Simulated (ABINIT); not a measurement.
A series of runs on CdTe (F-43m).

```
Cd Te
1.0
     0.00000    3.24000    3.24000
     3.24000    0.00000    3.24000
     3.24000    3.24000    0.00000
Cd Te
1 1
Cartesian
  0.0000 0.0000 0.0000
  1.6200 1.6200 1.6200
```

The cell and positions come from the Crystallography Open Database and are kept as given unless a step says otherwise. Spin-orbit coupling is left out unless a run names it.

Binding of the lowest exciton below the direct gap on several meshes. The term is the screened Coulomb energy of one cell of the mesh. Program: ABINIT 10.8.3.

| run | mesh cell's Coulomb term (eV) | binding (eV) |
| --- | --- | --- |
| 12×12×12 | 0.03234 | 0.032 |
| 10×10×10 | 0.0388 | 0.038 |
| 6×6×6 | 0.06467 | 0.062 |
| 4×4×4 | 0.09701 | 0.086 |

Question: Fit the values against the mesh cell's Coulomb term by a straight line and predict the withheld run, 8×8×8 (mesh cell's Coulomb term = 0.0485). How good is the prediction?

Least squares: the means are x = 0.0582 and y = 0.054 eV; Σ(x − x̄)(y − ȳ) = 0.002152 and Σ(x − x̄)² = 0.002593, so the slope is 0.8298.

binding: 0.006 +0.8298 x eV, with an r.m.s. residual of 0.001 eV. It predicts 0.046 eV; the run gave 0.048 eV, a miss of +0.002 eV, 4 % of the range of the series. The prediction is good.

The binding follows the mesh's own term while the mesh is too coarse to resolve the exciton, and levels off only beyond that, so no converged binding can be read from this line.

Limits: not at the basis limit; no spin-orbit coupling.

Wall times in the study that this comes from, which may hold more runs than are used here (ABINIT, PBE, CdTe, 2 atoms, cutoff 47 Ha), all on 4 MPI ranks of Arm Neoverse V1, shared host:

| run | k-mesh | bands | empty bands | screening cutoff | wall time |
| --- | --- | --- | --- | --- | --- |
| SCF | 6×6×6 | – | – | – | 42 s |
| states at fixed density | 4×4×4 | 192 | – | – | 2.2 min |
| BSE | 4×4×4 | 23 | 1 | 3 Ha | 5 s |
| states at fixed density | 6×6×6 | 34 | – | – | 23 s |
| BSE | 6×6×6 | 23 | 1 | 3 Ha | 16 s |
| states at fixed density | 8×8×8 | 34 | – | – | 43 s |
| BSE | 8×8×8 | 23 | 1 | 3 Ha | 76 s |
| states at fixed density | 10×10×10 | 34 | – | – | 62 s |
| BSE | 10×10×10 | 23 | 1 | 3 Ha | 5.1 min |
| states at fixed density | 12×12×12 | 34 | – | – | 92 s |
| BSE | 12×12×12 | 23 | 1 | 3 Ha | 18 min |

Each time is that of one step. Some steps read the files of earlier runs, which need not all be listed here.

[Paths, hosts, dates, memory and timing lines, banners, echoed tables and standing remarks are left out of the program output.]

[Logs are printed without paths, hosts, clocks, repeated set-up lines and the standing remarks that a program may print on its own settings, such as how far it seeks lower states.]

[Runs of the session that timed out or met a known fault of the program may be left out.]

[Hosts, paths, dates, database ids (printed as entryN), source tags and the programs' standing remarks are cut or masked in the printed files.]

[G0W0 gaps are taken among the corrected bands and points alone; a level outside them can change the order at an edge.]

[Where the unnamed code stands beside ABINIT at settings called matched, ABINIT's density can come from a denser mesh and the files from another edition; pairs whose starting gaps differed by over 0.03 eV were left out, so agreement reads better than it is.]
